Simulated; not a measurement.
Computed results, one entry a study.

**GeRh (Pnma): Migdal–Eliashberg transition temperature**

The structure is orthorhombic, space group Pnma (No. 62). Conventional cell: a = 5.584 Å, b = 3.317 Å, c = 6.301 Å, α = 90.00°, β = 90.00°, γ = 90.00°. Nearest to Ge lie 6 Rh at 2.45 to 2.53 Å. Nearest to Rh lie 6 Ge at 2.45 to 2.53 Å. Farther neighbours are not listed.

```
method                                 : DFT LDA, scalar-relativistic, plane waves, PAW; PAW set soft_1
program                                : unnamed code
settings of one run                    : cutoff 420 eV, 4×6×4 k-mesh, Methfessel-Paxton occupations, smearing width 0.2 eV, 12×16×8 scattering mesh, 2×2×1 q-mesh, PAW set soft 1
cost                                   : 6 runs, 18 min in all on 8 threads of Arm Neoverse V2, shared host (the runs of this entry)
notes                                  : The q mesh has one point along an axis, so branches along it are rough. The resistivity is not converged: the component that moves most changes by 11 % between the two finest meshes at 300 K. By the run’s own test λ is not converged in the fine mesh: it moves by 10 % between the two finest. The run’s transport test calls it not converged in the mesh; ρ(300 K) moves by 11 % in the component that moves most. These meshes are coarse. μ* is a typed number, phonons are harmonic, and spin fluctuations are left out; at μ* = 0.13 McMillan’s formula turns 1 % in λ into about 3.5 % in Tc.
meshes                                 : q 2×2×1, k 4×6×4, scattering 12×16×8
coupling constant λ                    : 0.622
log mean phonon energy ħω_log          : 11.5 meV
Allen–Dynes Tc at μ* = 0.1             : 3.5 K
Allen–Dynes Tc at μ* = 0.13            : 2.51 K
anisotropic Eliashberg Tc at μ* = 0.1  : 3.64 K
anisotropic Eliashberg Tc at μ* = 0.13 : 2.69 K
```

In the last run (LDA, q 2×2×1, k 4×6×4, scattering 12×16×8), with λ = 0.62 and ħω_log = 11.5 meV, Tc at μ* = 0.13 is 2.4 K by McMillan's formula, 2.5 K by Allen and Dynes's and 2.7 K by the anisotropic Eliashberg equations. Allen and Dynes's formula meets the measured 0.96 K at μ* near 0.19.

[Logs are printed without paths, hosts, clocks, repeated set-up lines and the standing remarks that a program may print on its own settings, such as how far it seeks lower states.]

[Hosts, paths, dates, database ids (printed as entryN), source tags and the programs' standing remarks are cut or masked in the printed files.]
